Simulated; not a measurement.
### From PBE to G0W0: MgF2 (Sellaite)

It takes space group P4_2/mnm (No. 136, tetragonal). Conventional cell: a = 4.625 Å, b = 4.625 Å, c = 3.052 Å, α = 90.00°, β = 90.00°, γ = 90.00°. Nearest to Mg lie 6 F at 1.98 to 2.00 Å. Nearest to F lie 3 Mg at 1.98 to 2.00 Å. Farther neighbours and most contacts between anions are not listed.

| Property | Result |
| --- | --- |
| method | DFT, PBE, plane waves, PAW; PAW set soft_1 (and 1 further level or step) |
| program | unnamed code |
| settings of one run | cutoff 420 eV, 6×6×8 k-mesh, smearing width 0.02 eV, PAW set soft 1 |
| cost | 2 runs, 2.9 min in all on 1 × NVIDIA H100 80GB HBM3 (shared by 3 runs) with 4 threads of AMD EPYC 7R13 (Zen 3), shared host (the runs of this entry) |
| notes | The cell and positions come from the Crystallography Open Database and are kept as given unless a step says otherwise. From 195 bands and 110 eV to 1122 bands and 380 eV the gap moves by 11.752 − 11.205 = +0.547 eV (rung by rung 11.205, 11.439, 11.614, 11.752 eV); bands and screening cutoff rise together, so their parts are not told apart. A line in one over the bands through the two highest rungs gives 11.752 + (11.752 − 11.614) × 681 / (1122 − 681) = 11.965 eV, and through the pair below 11.614 + (11.614 − 11.439) × 412 / (681 − 412) = 11.882 eV. The two differ by 0.083 eV, not under the 0.030 eV asked, so the law does not hold well over these rungs and the limit is not known. For the G0W0 step: the program marks 2 of the 52 corrected levels as in doubt (energies apart), neither edge state among them. |
| PBE gap over mesh and path | 7.135 eV, direct, at k = Γ |
| G0W0@PBE gap over 13 of 24 irreducible mesh points | 11.752 eV, direct, at k = Γ |
| GW settings | 4×4×6 mesh, 1098 empty bands, screening to 380 eV, hard PAW files |
| known limits | finite bands, screening cutoff and k mesh; no spin-orbit coupling in G0W0 |

Over 13 of 24 irreducible mesh points the G0W0 gap is 11.752 eV, direct, at k = Γ. The PBE gap of this run on the mesh is 7.123 eV. The two states that bound the G0W0 gap lie that far apart at the start, so the correction of the gap is 11.752 − 7.123 = +4.629 eV. The valence state moves by −0.851 − 2.380 = −3.231 eV and the conduction state by 10.900 − 9.502 = +1.398 eV, on the run's own scale; with 195 bands the edge states move by −2.621 and +1.462 eV, so the split between the edges depends on the bands and cutoff.

[Runs of the session that timed out or met a known fault of the program may be left out.]

[Cells called generated may have been cut or substituted from an entry of the Crystallography Open Database or the Materials Project.]

[Hosts, paths, dates, database ids (printed as entryN), source tags and the programs' standing remarks are cut or masked in the printed files.]
